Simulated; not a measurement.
# SnO2 (P4_2/mnm): O_i (4-fold void), q = 0, part 2 of 2

Aim: the structure, spin and electronic states of O_i (4-fold void) in SnO2 (P4_2/mnm) with charge 0. The model is a cell of 72 host atoms with 1 O put in.

Plane-wave PAW DFT, r2SCAN; relaxation and single points of a defect supercell.

So far: Starting point; Relaxing the atoms, r2SCAN.

**3. Single point**

Level of this step: plane-wave PAW DFT, r2SCAN; single point of a neutral defect supercell on the structure relaxed with r2SCAN; PAW set soft_1.

The relaxed structure is kept and the sampling changed to a 2×2×2 shifted mesh. This run also reports how far each state near the gap is spread, and the spin density at the nuclei.

The sampling is now a 2×2×2 shifted mesh.

File q0_M2.point/input.yaml:

```yaml
crystal:
  checkpoint: "../q0_M2.relax.run"
  host: checkpoint
basis:
  ecutwfc: 500
  xc_grid: 2
hamiltonian:
  xc: r2scan
  pseudopotentials: { kind: paw, paw: { folder: soft_1 } }
kpoints:
  mp_grid: { grid: [2, 2, 2], shift: [0.5, 0.5, 0.5] }
magnetization:
  spin_polarized: true
  initial_magnetization: 2
  spin_locking: { lock_magnetization: hard }
scf:
  occupations: { method: fermi_dirac, width: 0.01 }
  max_iter: 80
output:
  forces: true
  eigenvalues: true
  charged_corrections:
    epsilon: [4.6, 4.6, 4.91]
    static_epsilon: [13.48, 13.48, 10.42]
    defect_position: [0.0, 0.25, 0.75]
  eigenstates: { localisation: true }
  populations: true
  efg: {}
  band_densities: [{ bands: [v1, v1] }, { bands: [c1, c1] }]
  write_density: true
  write_potential: true
  volumetric_format: npy
checkpoint:
  read: "../q0_M2.relax.run"
  write: "../q0_M2.point.run"
  compress: false
  write_wavefunctions: false
  write_every: 100000
```

On the command line:

```bash
$ dft run input.yaml --threads 4 --pin off --max-ram 15073MiB --backend cpu --events-out ev --progress --plain --runs-dir out
```

Numbers of over 12 decimals in the logs are rounded to 6 here.

Output:

```text
[...]
crystal.checkpoint: the structure is that of <dir>, a `relax` run, at its step 10: its result, under r2scan at a charge of 0 e; 73 atoms read, 0 with a starting moment; crystal.structure_sha256 for this input is
Sn: output.efg is read without spin–orbit coupling, which moves field gradients at and beside such atoms by some per cent and up to a factor of two; PAW files take it under magnetization.noncollinear and magnetization.spin_orbit
[...]
Crystal: 73 atoms, lattice volume = 869.415 Å³
Basis set: ecut = 500 eV, 22119 PW (Γ), exchange–correlation on 144×144×144 points (8 copies of the dense FFT grid, shifted against one another)
Bands: 389, of which v1, the nominal top of the filled ones, is band 315 counted from 1 (314 counted from 0)
Symmetry: 1 space group operations
[...]
k-points: 4 of 8 (time reversal used)
[...]
Stability of the state it starts from, as read at its close in the collinear treatment: not read, because the mixer in use, unlike msr1, does not test its closes by its own steps (another_mixer); its run was given moments
Starting moments: Σ|m| = 2 μB on 73 of 73 sites; this step starts from the density that it was given
[...]
SCF iter   6: F=-172792.704330 eV  HF=-172792.704330 eV  |F-HF|=3.11e-8  |Δ(HF+E_count)|=   3.15e-8  Δρ=1.87e-6 (↑1.79e-6 ↓1.87e-6)  dr2=6.40e-8  dr2_τ=1.40e-9  dr2_m=3.44e-10  M=2.000 μB ∫|m|=2.299 μB  ethr=1.59e-11  ⟨swp⟩=11.2  Hψ=18637  notcnv=0
SCF 1 converged in 6 iterations: F = -172792.704330 eV  dr2 = 6.40e-8
[...]
this state was not tested for a lower state beside it, because the mixer in use, unlike msr1, does not test its closes by its own steps (another_mixer; see scf.mixing.algorithm and scf.lower_state_search)
SCF converged after 6 iterations
Magnetization: 2.0000 μB (316.0000 up, 314.0000 down)
Absolute magnetization: 2.3037 μB (∫|ρ↑−ρ↓|, with the PAW one-centre terms)
[...]
Per-site moments (μB) at R_I (Å): [(-1.4864182489921238e-6, 0.848681), (-0.000181173, 0.845776), (-0.000809196, 0.848681), [... 70 left out ...]
Free energy (F): -172792.704330 eV
[...]
Internal energy: -172792.704330 eV  (E = F + TS)
E sigma→0 (E₀):  -172792.704330 eV
Fermi energy:    10.027615 (↑ 10.411749, ↓ 10.027615) eV
[...]
--- Forces (eV/Å), atoms counted from 1 ---
  atom   1  Sn     0.00091193    -0.00350019     0.00113038
  atom   2  Sn     0.00402476    -0.00034502     0.00163997
  [... 10 atoms left out ...]
  atom  13  Sn    -0.00813756    -0.00065030    -0.00431970
  atom  14  Sn     0.00226219     0.01394581     0.00078985
  atom  15  O      0.00586810     0.00480145    -0.00212390
  [... 1 atom left out ...]
  atom  17  O      0.00743313     0.00404418    -0.00323543
  [... 14 atoms left out ...]
  atom  32  Sn     0.00499019     0.00288611     0.01247145
  [... 13 atoms left out ...]
  atom  46  O     -0.00484995     0.00357965    -0.00298094
  [... 2 atoms left out ...]
  atom  49  Sn     0.01222212     0.00372287    -0.00438648
  [... 2 atoms left out ...]
  atom  52  O      0.00398447     0.00722056     0.00269044
  [... 1 atom left out ...]
  atom  54  O      0.00164554     0.00100271     0.00745701
  [... 18 atoms left out ...]
  atom  73  O     -0.01852440    -0.00900389     0.00479904
  max |Σ_I F_I| component: 2.17e-3 eV/Å
--- PAW observables at the nuclei: V_zz in 10²¹ V/m², potentials from the cell's mean, atoms counted from 1 ---
  [... 24 lines on atoms farther from the defect left out ...]
  atom  13  Sn V_zz =    -6.205116   η = 0.8278   by run symmetry: allowed
            electrostatic potential = -8175.047460 V   contact ρ = 1310747.198758 e/Å³   contact ρ_s (e/Å³): all electrons -0.278107, valence -0.264910
  atom  14  Sn V_zz =    +6.851182   η = 0.6844   by run symmetry: allowed
[...]
atom  15  O  V_zz =    -4.576181   η = 0.1574   by run symmetry: allowed
[...]
atom  17  O  V_zz =   -11.277480   η = 0.1214   by run symmetry: allowed
[...]
atom  32  Sn V_zz =    +7.305145   η = 0.7283   by run symmetry: allowed
[...]
atom  46  O  V_zz =   -10.576713   η = 0.1336   by run symmetry: allowed
[...]
atom  49  Sn V_zz =    +5.250533   η = 0.2589   by run symmetry: allowed
[...]
atom  52  O  V_zz =    -5.856421   η = 0.2526   by run symmetry: allowed
[...]
atom  54  O  V_zz =    -4.849342   η = 0.8287   by run symmetry: allowed
[...]
atom  73  O  V_zz =   -16.358323   η = 0.1364   by run symmetry: allowed
[...]
--- Band table (eV; the first three rows and the last of 8) ---
[...]
[... further k-points left out ...]
--- Löwdin populations: 73 sites ---
  site symbol       q [e]    m [muB]
     0     Sn     12.1444    -0.0001
     1     Sn     12.1483    -0.0046
  [... 10 atoms left out ...]
    12     Sn     12.1494    -0.0090
    13     Sn     12.1504    -0.0104
    14      O      6.7388     0.2892
  [... 1 atom left out ...]
    16      O      6.8452     0.0042
  [... 14 atoms left out ...]
    31     Sn     12.1462    -0.0275
  [... 13 atoms left out ...]
    45      O      6.8595    -0.0016
  [... 2 atoms left out ...]
    48     Sn     12.1457    -0.0299
  [... 2 atoms left out ...]
    51      O      6.7719     0.2223
  [... 1 atom left out ...]
    53      O      6.7103     0.3971
  [... 18 atoms left out ...]
    72      O      6.4090     1.1802
  spilling = 0.004998 (of n_electrons = 630.000000)
--- Band densities, each state counted as filled ---
  window                                       electrons  max residual (eV)  cut levels
  bands: [v1, v1]                    1.000000 + 1.000000             1.7e-4           0
  bands: [c1, c1]                    1.000000 + 1.000000             9.9e-5           0
```

The job ended after 5.6 min (4 threads of Arm Neoverse V2, shared host; peak memory 8 GiB).

Under r2SCAN at a 2×2×2 shifted mesh the largest force component on this structure is 0.02 eV/Å.

States next to the filling edge at the first k-point, on the run's own zero (eigenstates.tsv). The participation number counts the atoms that a state is spread over, of 73; bands count from 0.

| spin | band | energy (eV) | occupation | participation | largest share on | share |
| --- | --- | --- | --- | --- | --- | --- |
| down | 308 | 8.469 | 1.00 | 35.3 | O29 | 0.07 |
| down | 309 | 8.513 | 1.00 | 33.4 | O66 | 0.06 |
| down | 310 | 8.553 | 1.00 | 31.5 | O41 | 0.07 |
| down | 311 | 8.654 | 1.00 | 19.7 | O52 | 0.13 |
| down | 312 | 8.845 | 1.00 | 45.8 | O39 | 0.04 |
| down | 313 | 9.061 | 1.00 | 5.2 | O73 | 0.36 |
| down | 314 | 10.975 | 0.00 | 3.2 | O73 | 0.49 |
| down | 315 | 11.278 | 0.00 | 2.8 | O73 | 0.50 |
| down | 316 | 11.953 | 0.00 | 69.8 | O73 | 0.02 |
| down | 317 | 13.451 | 0.00 | 51.8 | Sn14 | 0.04 |
| down | 318 | 13.463 | 0.00 | 50.8 | Sn50 | 0.04 |
| up | 310 | 8.499 | 1.00 | 34.0 | O23 | 0.06 |
| up | 311 | 8.524 | 1.00 | 34.2 | O71 | 0.06 |
| up | 312 | 8.633 | 1.00 | 14.7 | O17 | 0.18 |
| up | 313 | 8.775 | 1.00 | 17.2 | O52 | 0.14 |
| up | 314 | 8.824 | 1.00 | 8.9 | O54 | 0.22 |
| up | 315 | 8.931 | 1.00 | 12.1 | O52 | 0.18 |
| up | 316 | 11.904 | 0.00 | 69.9 | Sn13 | 0.02 |
| up | 317 | 13.410 | 0.00 | 67.4 | Sn32 | 0.03 |
| up | 318 | 13.430 | 0.00 | 68.4 | Sn14 | 0.02 |
| up | 319 | 13.642 | 0.00 | 70.2 | Sn1 | 0.02 |
| up | 320 | 14.151 | 0.00 | 61.1 | Sn49 | 0.03 |

Under r2SCAN at the first k-point of a 2×2×2 shifted mesh, the highest filled state is spin down, spread over 5 of 73 atoms, and the lowest empty one, 1.91 eV above it, is spin down, spread over 3 of 73 atoms.

Valence electrons by atom (Löwdin), nearest atoms first, with the excess over far atoms of the same element, which can also hold differences between inequivalent host sites (the log counts sites from 0):

| atom | distance from the centre (Å) | electrons | excess |
| --- | --- | --- | --- |
| O73 | 0.42 | 6.409 | -0.454 |
| O17 | 2.10 | 6.845 | -0.018 |
| O15 | 2.15 | 6.739 | -0.124 |
| O52 | 2.22 | 6.772 | -0.091 |
| O54 | 2.33 | 6.710 | -0.153 |
| Sn49 | 2.49 | 12.146 | 0.004 |
| Sn14 | 2.53 | 12.150 | 0.009 |
| Sn13 | 2.54 | 12.149 | 0.008 |

The largest moments in the atoms' spheres: O73 1.08, O54 0.36, O15 0.27, O52 0.21, O45 0.02, O60 0.01 μB.

Isotropic hyperfine couplings from the contact spin densities (Fermi contact term with core polarisation, no dipolar part), the largest:

| atom | isotope | distance from the centre (Å) | contact spin density (e/Å³) | A (MHz) |
| --- | --- | --- | --- | --- |
| Sn49 | 119Sn | 2.49 | -1.95 | 241.7 |
| Sn32 | 119Sn | 2.55 | -1.48 | 184.0 |
| Sn43 | 119Sn | 3.42 | -0.502 | 62.3 |
| Sn20 | 119Sn | 3.41 | -0.300 | 37.2 |
| O73 | 17O | 0.42 | 0.806 | -36.2 |
| Sn13 | 119Sn | 2.54 | -0.278 | 34.5 |
| Sn14 | 119Sn | 2.53 | -0.276 | 34.3 |
| Sn2 | 119Sn | 3.43 | -0.242 | 30.0 |
| O54 | 17O | 2.33 | 0.635 | -28.5 |
| O15 | 17O | 2.15 | 0.507 | -22.7 |

Spin density in the ac plane at fractional y = 0.250, through the centre, with atoms of Sn and O within 0.45 Å of it.

Ten even steps from '_' (0.0 e/Å³) to '@' (1.5 e/Å³), each cell a mean:
```
______________________________________________________
______________________________________________________
______________________________________________________
..__________________________________________________..
==..______________________________________________--##
--______________________________________________::%%@@
________________________________________________..--::
______________________________________________________
______________________________________________________
______________________________________________________
______________________________________________________
______________________________________________________
______________________________________________________
______________________________________________________
______________________________________________________
______________________________________________________
______________________________________________________
______________________________________________________
______________________________________________________
______________________________________________________
______________________________________________________
______________________________________________________
______________________________________________________
______________________________________________________
```
Columns run along a (9.5 Å), rows up along c (9.6 Å). Atoms in or near the plane, at fractional coordinates: Sn at (0.25, 0.17), Sn at (0.25, 0.50), Sn at (0.25, 0.83), Sn at (0.75, 0.17), Sn at (0.75, 0.50), Sn at (0.75, 0.83), O at (0.97, 0.77).

Valence density in the ac plane at fractional y = 0.250, through the centre, with atoms of Sn and O within 0.45 Å of it. It is the smooth field of the valence electrons, not physical close to the nuclei.

Ten steps, logarithmic in the rise over the least value, from '_' (0 e/Å³) to '@' (11 e/Å³), each cell a mean:
```
____..::--::::::::--::..______..::::--::::::::::..____
____....::--====--::::..________..::----====::::..____
..____..::++##%%**--..__________..::==##%%##++::......
--::....--##@@@@%%==::__________..::**@@@@@@**----====
**--....--##@@@@%%==..__________..::++%%@@%%**--++####
##==....::==****++::..__________..::--++**++----++##%%
++--....::::::----::::..________..::::::::::::::==**##
::......::::::::::--::..______..::----::::......::----
______..::::::::::--::..________..::--::::::....______
______..::--====--::::..________..::----==--::..______
______..--**%%%%**--..__________..::==##%%##==::______
______..==##@@@@%%==..__________..::**@@@@@@**::..____
______..--##@@@@##==..__________..::**%%@@%%++::..____
______..::==****++::..__________..::==**##**--::..____
____..::::::------::::..________..::::------::::..____
____..::--::::::::--::..________::::--::::::----::..__
____..::::::::::::--::..________..::::::::::--::::..__
______..::--====--::....________..::::--====--::..____
______..--**%%%%**--..__________..::==##%%##++::..____
______..==%%@@@@%%==..__________..::**@@@@@@**::..____
______..--##@@@@##--..__________..::++%%@@%%**::..____
______..::==****++::..__________..::--++**++--::..____
____..::::::::----::::..________..::::::::::::::..____
____..::--::::::::----..______..::----::::::::::::..__
```
Columns run along a (9.5 Å), rows up along c (9.6 Å). Atoms in or near the plane, at fractional coordinates: Sn at (0.25, 0.17), Sn at (0.25, 0.50), Sn at (0.25, 0.83), Sn at (0.75, 0.17), Sn at (0.75, 0.50), Sn at (0.75, 0.83), O at (0.97, 0.77).

Electrostatic potential energy in the ac plane at fractional y = 0.250, through the centre, with atoms of Sn and O within 0.45 Å of it. With pseudopotentials it is smooth inside the atoms' cores, unlike the true potential.

Ten even steps from '0' (-21 eV) to '9' (16 eV), each cell a mean:
```
999988778899999999877789999
999975224789999998632258999
999851341379999987124216899
899722995168999985079814876
288731783278999986148605500
079862111589999998411137400
599987556899999998765678731
999998888899999999888889998
999988777899999999877789999
999975224789999998632368999
999841341479999986124226899
999723994178999985089705899
999732782279999985068505899
999862111589999997311137999
999987556899999998755578999
999998888999999999888889999
999988778899999999877789999
999974224789999998632368999
999841341489999987125216899
999723994279999985079804899
999722882279999986058605899
999861111689999997411137999
999987556899999998765678999
999998888999999999888889999
```
Columns run along a (9.5 Å; values clipped at the 3rd and 97th percentile), rows up along c (9.6 Å). Atoms in or near the plane, at fractional coordinates: Sn at (0.25, 0.17), Sn at (0.25, 0.50), Sn at (0.25, 0.83), Sn at (0.75, 0.17), Sn at (0.75, 0.50), Sn at (0.75, 0.83), O at (0.97, 0.77).

From the caveats of place-levels on the r2SCAN run of this state at a 2×2×2 shifted mesh, each cut to its opening words:

- charge 0 (2 μB): its displacements don't fall off away from the defect: farther atoms stand 0.016 Å off the host's places
- charge 0 (2 μB): flagged: stability check not made

**4. What came out**

| Quantity | Value |
| --- | --- |
| charge | 0 |
| total moment | 2.00 μB, locked in the input |
| energy over the lowest state of this charge, uncorrected | 1.51 eV |
| energy gained in the first finished relaxation of this state as set up | 4.82 eV, from the start as set up |
| largest displacement from the places given at the start | 0.45 Å |
| neighbours of O73 | O 2.08, Sn 2.13, O 2.15, O 2.18, Sn 2.45, O 2.52 Å |
| highest filled state at the first k-point | spin down, spread over 5 of 73 atoms |
| lowest empty state at the first k-point | 1.91 eV above it, spin down, spread over 3 of 73 atoms |
| largest moment in an atom's sphere | 1.08 μB on O73 |
| largest contact hyperfine coupling | 242 MHz (119Sn, Sn49) |

What this shows: At charge 0 the cell relaxes by 4.82 eV from its start (a figure that depends in part on that start) in its first finished relaxation; after the last one (r2SCAN) atoms stand up to 0.45 Å from the places given at the start; at the first k-point the highest filled state is spread over 5 of 73 atoms and the lowest empty one lies 1.91 eV above it. place-levels (r2SCAN) holds charge 0 at 0 μB (lowest) and 2 μB (1.51 eV over the lowest), and puts (+1/0) at -0.08 eV and (0/−1) at 2.39 eV (no change of the lowest state) above the valence top, with a gap of 1.80 eV. Another run of this charge, with another spin or start, lies 1.51 eV lower under r2SCAN at a 2×2×2 shifted mesh, so this is not the ground state. The energy fell by 4.818 eV from the randomly displaced start; against the sites as typed, O54 ends farthest off, by 0.45 Å, once the mean shift is taken out. Keep in mind: r2SCAN makes the gap too small and tends to spread out bound carriers; spin–orbit coupling, which can matter with heavy atoms, is left out.

[Logs are printed without paths, hosts, clocks, repeated set-up lines and the standing remarks that a program may print on its own settings, such as how far it seeks lower states.]

[Hosts, paths, dates, database ids (printed as entryN), source tags and the programs' standing remarks are cut or masked in the printed files.]

[A defect's name tells the site on which it was built; relaxed atoms can leave that site.]

[For some hosts the program warned that the k-mesh of the response run may be too coarse for force constants and the static dielectric constant; such warnings are not shown here.]
